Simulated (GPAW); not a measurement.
# InP: optical spectrum from first principles

Aim: the dielectric function of InP, and the optical constants that follow from it.

Main program and level: GPAW 26.7.0; DFT, LDA, plane-wave PAW (GPAW data sets), scalar-relativistic, RPA, optical limit.

**1. Set-up**

Symmetry: Fm-3m, No. 225, cubic system. The conventional cell has a = 5.710 Å, b = 5.710 Å, c = 5.710 Å, α = 90.00°, β = 90.00°, γ = 90.00°. Nearest to In lie 6 P at 2.85 Å. Nearest to P lie 6 In at 2.85 Å. Farther neighbours are not listed.

**2. Ground state**

First the ground state: is it a metal or has it a gap?

This step: DFT, LDA, plane-wave PAW (GPAW data sets), scalar-relativistic, ground state (GPAW 26.7.0).

The input, gs.py:

```python
from ase import Atoms
from ase.dft.bandgap import bandgap
from gpaw import GPAW, PW, FermiDirac

atoms = Atoms(['In', 'P'],
              cell=[[0.000000000000, 2.855000000000, 2.855000000000],
                    [2.855000000000, 0.000000000000, 2.855000000000],
                    [2.855000000000, 2.855000000000, 0.000000000000]],
              scaled_positions=[[0.000000000000, 0.000000000000, 0.000000000000],
                                [0.500000000000, 0.500000000000, 0.500000000000]],
              pbc=[True, True, True])
atoms.calc = GPAW(mode=PW(400), xc='LDA', kpts={'size': (7, 7, 7), 'gamma': True},
                  occupations=FermiDirac(0.05), maxiter=150, txt='gs.txt')
print('energy (eV)', atoms.get_potential_energy())
print('Fermi level (eV)', atoms.calc.get_fermi_level())
print('valence electrons', atoms.calc.get_number_of_electrons())
print('gap (eV)', bandgap(atoms.calc, output=None)[0])
print('direct gap (eV)', bandgap(atoms.calc, direct=True, output=None)[0])
atoms.calc.write('gs.gpw')
```

Started as:

```
$ OMP_NUM_THREADS=1 python gs.py
```

Numbers of over 12 decimals in the logs are rounded to 6 here.

What it wrote:

```text
__  _  _
 | _ |_)|_||  |
 |__||  | ||/\| - 26.7.0

Versions:
  Python: 3.12.14
  ASE:    3.29.0
  Numpy:  2.5.5
  Scipy:  1.18.1
  Libxc:  7.0.0

Input parameters:
  mode=PW(ecut=400.0),
  kpts=MonkhorstPack(size=(7, 7, 7), gamma=True),
  maxiter=150,
  occupations=Occupations(name='fermi-dirac', width=0.05, fixmagmom=False),
  xc=XC(name='LDA')

Diagonalizing LCAO Hamiltonian
Converting LCAO to pw mode

                P

       In

Atoms  # Å, Bohr magnetons
|   | symbol |        x |        y |        z |    initial magnetic moments |
| 0 |     In | 0.000000 | 0.000000 | 0.000000 | ( 0.0000,  0.0000,  0.0000) |
| 1 |      P | 2.855000 | 2.855000 | 2.855000 | ( 0.0000,  0.0000,  0.0000) |

Unit cell  # Å
| periodic |        x |        y |        z |  lengths |    angles |
|      yes | 0.000000 | 2.855000 | 2.855000 | 4.037580 | 60.000000 |
|      yes | 2.855000 | 0.000000 | 2.855000 | 4.037580 | 60.000000 |
|      yes | 2.855000 | 2.855000 | 0.000000 | 4.037580 | 60.000000 |

Number of symmetries: 48
Symmetry operations  # r_c * U_cc + t_c -> r_c
|    | kind |            matrix            |
|  0 |  σ   |  1, 0, 0,  1, 0,-1,  1,-1, 0 |
|  1 |  C2  |  1, 0, 0,  1,-1, 0,  1, 0,-1 |
|  2 |  E   |  1, 0, 0,  0, 1, 0,  0, 0, 1 |
|  3 |  σ   |  1, 0, 0,  0, 0, 1,  0, 1, 0 |
|  4 |  C4  |  1, 0,-1,  1, 0, 0,  1,-1, 0 |
|  5 |  S6  |  1, 0,-1,  1,-1, 0,  1, 0, 0 |
|  6 |  σ   |  1, 0,-1,  0, 1,-1,  0, 0,-1 |
|  7 |  C3  |  1, 0,-1,  0, 0,-1,  0, 1,-1 |
|  8 |  S6  |  1,-1, 0,  1, 0, 0,  1, 0,-1 |
|  9 |  C4  |  1,-1, 0,  1, 0,-1,  1, 0, 0 |
| 10 |  C3  |  1,-1, 0,  0,-1, 1,  0,-1, 0 |
| 11 |  σ   |  1,-1, 0,  0,-1, 0,  0,-1, 1 |
| 12 |  σ   |  0, 1, 0,  1, 0, 0,  0, 0, 1 |
| 13 |  C4  |  0, 1, 0,  0, 1,-1, -1, 1, 0 |
| 14 |  C3  |  0, 1, 0,  0, 0, 1,  1, 0, 0 |
| 15 |  S6  |  0, 1, 0, -1, 1, 0,  0, 1,-1 |
| 16 |  C2  |  0, 1,-1,  1, 0,-1,  0, 0,-1 |
| 17 |  σ   |  0, 1,-1,  0, 1, 0, -1, 1, 0 |
| 18 |  S4  |  0, 1,-1,  0, 0,-1,  1, 0,-1 |
| 19 |  C4  |  0, 1,-1, -1, 1, 0,  0, 1, 0 |
| 20 |  C3  |  0, 0, 1,  1, 0, 0,  0, 1, 0 |
| 21 |  σ   |  0, 0, 1,  0, 1, 0,  1, 0, 0 |
| 22 |  S6  |  0, 0, 1,  0,-1, 1, -1, 0, 1 |
| 23 |  C4  |  0, 0, 1, -1, 0, 1,  0,-1, 1 |
| 24 |  S4  |  0, 0,-1,  1, 0,-1,  0, 1,-1 |
| 25 |  C3  |  0, 0,-1,  0, 1,-1,  1, 0,-1 |
| 26 |  C2  |  0, 0,-1,  0,-1, 0, -1, 0, 0 |
| 27 |  S6  |  0, 0,-1, -1, 0, 0,  0,-1, 0 |
| 28 |  S4  |  0,-1, 1,  1,-1, 0,  0,-1, 0 |
| 29 |  C4  |  0,-1, 1,  0, 0, 1, -1, 0, 1 |
| 30 |  C2  |  0,-1, 1,  0,-1, 0,  1,-1, 0 |
| 31 |  σ   |  0,-1, 1, -1, 0, 1,  0, 0, 1 |
| 32 |  C3  |  0,-1, 0,  1,-1, 0,  0,-1, 1 |
| 33 |  S6  |  0,-1, 0,  0, 0,-1, -1, 0, 0 |
| 34 |  S4  |  0,-1, 0,  0,-1, 1,  1,-1, 0 |
| 35 |  C2  |  0,-1, 0, -1, 0, 0,  0, 0,-1 |
| 36 |  C2  | -1, 1, 0,  0, 1, 0,  0, 1,-1 |
| 37 |  S6  | -1, 1, 0,  0, 1,-1,  0, 1, 0 |
| 38 |  S4  | -1, 1, 0, -1, 0, 1, -1, 0, 0 |
| 39 |  C3  | -1, 1, 0, -1, 0, 0, -1, 0, 1 |
| 40 |  S6  | -1, 0, 1,  0, 0, 1,  0,-1, 1 |
| 41 |  C2  | -1, 0, 1,  0,-1, 1,  0, 0, 1 |
| 42 |  C3  | -1, 0, 1, -1, 1, 0, -1, 0, 0 |
| 43 |  S4  | -1, 0, 1, -1, 0, 0, -1, 1, 0 |
| 44 |  C2  | -1, 0, 0,  0, 0,-1,  0,-1, 0 |
| 45 |  i   | -1, 0, 0,  0,-1, 0,  0, 0,-1 |
| 46 |  σ   | -1, 0, 0, -1, 1, 0, -1, 0, 1 |
| 47 |  C2  | -1, 0, 0, -1, 0, 1, -1, 1, 0 |

BZ-sampling:
  Number of BZ points: 343
  Number of IBZ points: 20

  Monkhorst-Pack size: [7, 7, 7]
  Monkhorst-Pack shift: [0, 0, 0]

K-points  # in reciprocal-cell coordinates
|     |                                coordinates |     weight |
|   0 | (  0.00000000,   0.00000000,   0.00000000) | 0.00291545 |
|   1 | (  0.14285714,   0.14285714,   0.00000000) | 0.01749271 |
|   2 | (  0.14285714,   0.14285714,   0.14285714) | 0.02332362 |
|   3 | (  0.28571429,   0.14285714,   0.14285714) | 0.03498542 |
|   4 | (  0.28571429,   0.28571429,   0.00000000) | 0.01749271 |
|   5 | (  0.28571429,   0.28571429,   0.14285714) | 0.06997085 |
|   6 | (  0.28571429,   0.28571429,   0.28571429) | 0.02332362 |
|   7 | (  0.42857143,  -0.28571429,  -0.28571429) | 0.03498542 |
|   8 | (  0.42857143,   0.28571429,  -0.42857143) | 0.13994169 |
|   9 | (  0.42857143,   0.28571429,  -0.28571429) | 0.06997085 |
| ... |                                            |            |
|  19 | (  0.42857143,   0.42857143,   0.42857143) | 0.02332362 |

Plane wave coefficients: 869
Cutoff: 400.0 eV

Spin-components: 1 (collinear spins)
Bands:           13
Projectors:      11
Spin-degeneracy: 2
Datatype:        complex128

Parallelization:
  kpt:    1
  domain: 1
  band:   1

Density:
  Valence electrons: 18.0
  Components: 1
  Grid points: [20 20 20]
  Charge: 0.0  # |e|

Potential:
  Grid points: [20 20 20]

species:
  In:
    name:    Indium
    id:
    Z:       49.0
    valence: 13
    core:    36
    charge:  0.0  # [|e|]
    compensation charges:
      type: gauss
      rc: 0.36  # [Å]
      lmax: 2
    cutoffs:
      filter: 2.09  # [Å]
      core: 2.48  # [Å]
    projectors
    | kind |    occ | energy [eV] | rcut [Å] |
    |   5s |  2.000 |      -8.474 |    1.185 |
    |   5p |  1.000 |      -2.700 |    1.244 |
    |   4d | 10.000 |     -18.723 |    1.148 |
    |    s |        |      18.738 |    1.185 |
    |    p |        |      24.512 |    1.244 |
    |    d |        |       8.489 |    1.148 |

    Using partial waves for In as LCAO basis

  P:
    name:    Phosphorus
    id:
    Z:       15.0
    valence: 5
    core:    10
    charge:  0.0  # [|e|]
    compensation charges:
      type: gauss
      rc: 0.30  # [Å]
      lmax: 2
    cutoffs:
      filter: 1.69  # [Å]
      core: 1.81  # [Å]
    projectors
    | kind |    occ | energy [eV] | rcut [Å] |
    |   3s |  2.000 |     -14.015 |    0.953 |
    |   3p |  3.000 |      -5.596 |    0.953 |
    |    s |        |      13.197 |    0.953 |
    |    p |        |      21.615 |    0.953 |
    |    d |        |       0.000 |    0.953 |

    Using partial waves for P as LCAO basis

Reference energy: -169106.896229  # eV

eigensolver:
  PPCG
  Converge bands: occupied
  niter=2

density mixing:
  MSR1-Mixer
  Pratt-step length: 0.05
  Maximum mixing coefficient: 0.75
  Old densities: 10
  SVD Regularization: 0.005
  Good broyden scale: 1.0
  Trust region scale: 1.0
  Backstep threshold: 4.0
  History deletion threshold: 6.0
  Fourier metric: weight=20.0, sigma=0.015

occupation numbers:
  Fermi-Dirac:
    width: 0.0500  # eV

poisson solver:
  ecut: 3200.0  # eV

xc functional:
  name: None

convergence criteria:
- Maximum [total energy] change in last 3 cyles: 0.0005 eV / valence electron
- Maximum integral of absolute [dens]ity change: 0.0001 electrons / valence electron
- Maximum integral of absolute [eigenst]ate change: 4e-08 eV^2 / valence electron
maximum number of iterations: 150

SCF iterations
|iter     |      energy | eigst |  dens |
|iter:   1||   -9.387335 | -0.53 |       |
|iter:   2||   -9.338225 | -2.46 | -1.25 |
|iter:   3||   -9.165182 | -1.85 | -1.29 |
|iter:   4||   -9.160243 | -3.62 | -1.80 |
|iter:   5||   -9.159945c| -4.60 | -2.32 |
|iter:   6||   -9.159955c| -5.76 | -3.14 |
|iter:   7||   -9.159953c| -7.05 | -3.74 |
|iter:   8||   -9.159953c| -7.62c| -4.68c|

Converged in 8 steps
SCF loop duration: 1.934 s (0.242 s/step)
Energy contributions relative to reference atoms: (reference = -169106.896229)

Energy contributions:
  Kinetic:          10.229803
  Coulomb:         -10.326315
  Zero:              0.270846
  External:          0.000000
  Xc:               -9.330594
  Entropy:          -0.007388
  Spinorbit:         0.000000
  ----------------------------
  Free energy:      -9.163647
  Extrapolated:     -9.159953

dipole moment: (-19.291697, -19.291697, -19.291697)  # |e|*Ang

Fermi level: 5.474
Eigenvalues  # (at kpt = [0.000, 0.000, 0.000])
| band index |      eig [eV] | occ [0-2] |
|          0 |        -8.507 |     2.000 |
|        ... |               |           |
|          2 |        -8.484 |     2.000 |
|          3 |        -8.484 |     2.000 |
|          4 |        -8.484 |     2.000 |
|          5 |        -5.978 |     2.000 |
|          6 |         5.043 |     2.000 |
|          7 |         5.174 |     1.995 |
|          8 |         5.174 |     1.995 |
|          9 |         5.174 |     1.995 |
|         10 |        13.135 |     0.000 |
|         11 |        13.135 |     0.000 |
|         12 |        13.135 |     0.000 |

No gap
No difference between direct/indirect transitions

--- standard output ---
energy (eV) -9.159953
Fermi level (eV) 5.473612
valence electrons 18.0
gap (eV) 0.0
direct gap (eV) 0.0
```

Wall time 3.8 s (1 thread of Intel Xeon Platinum 8488C (Sapphire Rapids), shared host); peak memory 0.13 GiB.

Numbers from this step:

```
energy       : -9.160 eV
Fermi energy : 5.474 eV
electrons    : 18
```

There are states at the Fermi level within the smearing, so the occupations stay smeared and the carriers get a Drude term.

**3. Bands for the response**

The response needs many more empty bands than the density does.

This step: DFT, LDA, plane-wave PAW (GPAW data sets), scalar-relativistic, bands at fixed density (GPAW 26.7.0).

The input, nscf.py:

```python
from ase.dft.bandgap import bandgap
from gpaw import GPAW, FermiDirac

calc = GPAW('gs.gpw').fixed_density(kpts={'size': (16, 16, 16), 'gamma': True}, nbands=39, convergence={'bands': 33},
                                    occupations=FermiDirac(0.05), txt='nscf.txt')
print('gap (eV)', bandgap(calc, output=None)[0])
print('direct gap (eV)', bandgap(calc, direct=True, output=None)[0])
print('top band over the Fermi level (eV)', min(calc.get_eigenvalues(kpt=k)[32] for k in range(len(calc.get_ibz_k_points()))) - calc.get_fermi_level())
calc.write('full.gpw', mode='all')
```

Started as:

```
$ OMP_NUM_THREADS=1 python nscf.py
```

What it wrote:

```text
Diagonalizing LCAO Hamiltonian
Converting LCAO to pw mode
convergence criteria:
- Maximum integral of absolute [eigenst]ate change: 4e-08 eV^2 / valence electron
maximum number of iterations: 150

SCF iterations
|iter     |      energy | eigst |  dens |
|iter:   1||             | +3.31 |       |
|iter:   2||             | +1.77 |       |
|iter:   3||             | +0.64 |       |
|iter:   4||             | -0.29 |       |
|iter:   5||             | -1.02 |       |
|iter:   6||             | -1.62 |       |
|iter:   7||             | -2.18 |       |
|iter:   8||             | -2.67 |       |
|iter:   9||             | -3.17 |       |
|iter:  10||             | -3.63 |       |
|iter:  11||             | -4.12 |       |
|iter:  12||             | -4.67 |       |
|iter:  13||             | -5.20 |       |
|iter:  14||             | -5.77 |       |
|iter:  15||             | -6.30 |       |
|iter:  16||             | -6.79 |       |
|iter:  17||             | -7.23 |       |
|iter:  18||             | -7.73c|       |
SCF steps: 18
  __  _  _
 | _ |_)|_||  |
 |__||  | ||/\| - 26.7.0

Versions:
  Python: 3.12.14
  ASE:    3.29.0
  Numpy:  2.5.5
  Scipy:  1.18.1
  Libxc:  7.0.0

Input parameters:
  mode=PW(ecut=400.0),
  convergence={'bands': 33},
  gpts=array([20, 20, 20]),
  kpts=MonkhorstPack(size=(16, 16, 16), gamma=True),
  maxiter=150,
  nbands=39,
  occupations=Occupations(name='fermi-dirac', width=0.05, fixmagmom=False),
  parallel={},
  xc=XC(name='LDA')

--- standard output ---
gap (eV) 0.0
direct gap (eV) 0.0
top band over the Fermi level (eV) 27.079258
```

Run time: 78 s. Hardware: 1 thread; peak memory 0.24 GiB.

**4. Dielectric function, RPA**

Local fields let the induced charge screen the field inside the cell, which as a rule lowers ε, most along directions where the density is uneven.

This step: DFT, LDA, plane-wave PAW (GPAW data sets), scalar-relativistic, RPA, optical limit (GPAW 26.7.0).

The input, df.py:

```python
from gpaw.response.df import DielectricFunction

df = DielectricFunction('full.gpw', frequencies={'type': 'nonlinear', 'domega0': 0.03, 'omega2': 8},
                        ecut=50,
                        eta=0.1,
                        nbands=33,
                        rate=0.1,
                        txt='df.txt')
for direction in ['x']:
    df.get_dielectric_function(xc='RPA', direction=direction, filename=f'df_{direction}.csv')
```

Started as:

```
$ OMP_NUM_THREADS=1 python df.py
```

What it wrote:

```text
Using integrator: PointIntegrator
NonLinearFrequencyDescriptor(from 0.000 to 49.845 eV, 465 points)
Nonperiodic BCs:  [False False False]
Using integrator: PointIntegrator
NonLinearFrequencyDescriptor(from 0.000 to 49.845 eV, 465 points)
Nonperiodic BCs:  [False False False]
Using integrator: PointIntegrator

Calculating chi0 body with:
    Ground state adapter containing:
    Number of spins: 1
    Number of kpoints: 4096
    Number of irreducible kpoints: 145
    Number of completely occupied states: 6
    Number of partially occupied states: 10

    Linear response parametrization:
    q_c: [0.0, 0.0, 0.0]
    Number of frequency points: 465
    Planewave cutoff: 50.0
    Number of bands: 33
    Number of planewaves: 27
    Broadening (eta): 0.1

Integrating chi0 body.

Symmetries of q_c:
    Direct symmetries (Uq -> q): 48
    Indirect symmetries (TUq -> q): 0
In total 48 allowed symmetries.

145 groups of equivalent kpoints. 96.4599609375% reduction.

Integral kind: spectral function

Calculating chi0 optical extensions with:
    Ground state adapter containing:
    Number of spins: 1
    Number of kpoints: 4096
    Number of irreducible kpoints: 145
    Number of completely occupied states: 6
    Number of partially occupied states: 10

    Linear response parametrization:
    Number of frequency points: 465
    Planewave cutoff: 50.0
    Number of bands: 33
    Number of planewaves: 27
    Broadening (eta): 0.1
Integrating chi0 head and wings.

Symmetries of q_c:
    Direct symmetries (Uq -> q): 48
    Indirect symmetries (TUq -> q): 0
In total 48 allowed symmetries.

145 groups of equivalent kpoints. 96.4599609375% reduction.

Integral kind: spectral function wings

Calculating drude chi0 with:
    Number of frequency points:465
    Plasma frequency decay rate: 0.1 eV

    Ground state adapter containing:
    Number of spins: 1
    Number of kpoints: 4096
    Number of irreducible kpoints: 145
    Number of completely occupied states: 6
    Number of partially occupied states: 10

Symmetries of q_c:
    Direct symmetries (Uq -> q): 48
    Indirect symmetries (TUq -> q): 0
In total 48 allowed symmetries.

145 groups of equivalent kpoints. 96.4599609375% reduction.

Integral kind: intraband
Plasma frequency:
[[6.15-0.j 0.  -0.j 0.  +0.j]
 [0.  -0.j 6.15-0.j 0.  +0.j]
 [0.  +0.j 0.  +0.j 6.15-0.j]]
```

Wall time 13 s (1 thread); peak memory 0.24 GiB.

Numbers from this step:

```
main peak of the optical conductivity above 1 eV, first axis : 2.560 eV
centre of weight of the strongest loss peak in the window    : 14.56 eV
```

(Part 1 of 2 ends here.)

[Machine, clock and banner lines and Python warnings are left out of the logs.]

[Logs are printed without paths, hosts, clocks, repeated set-up lines and the standing remarks that a program may print on its own settings, such as how far it seeks lower states.]

[Hosts, paths, dates, database ids (printed as entryN), source tags and the programs' standing remarks are cut or masked in the printed files.]
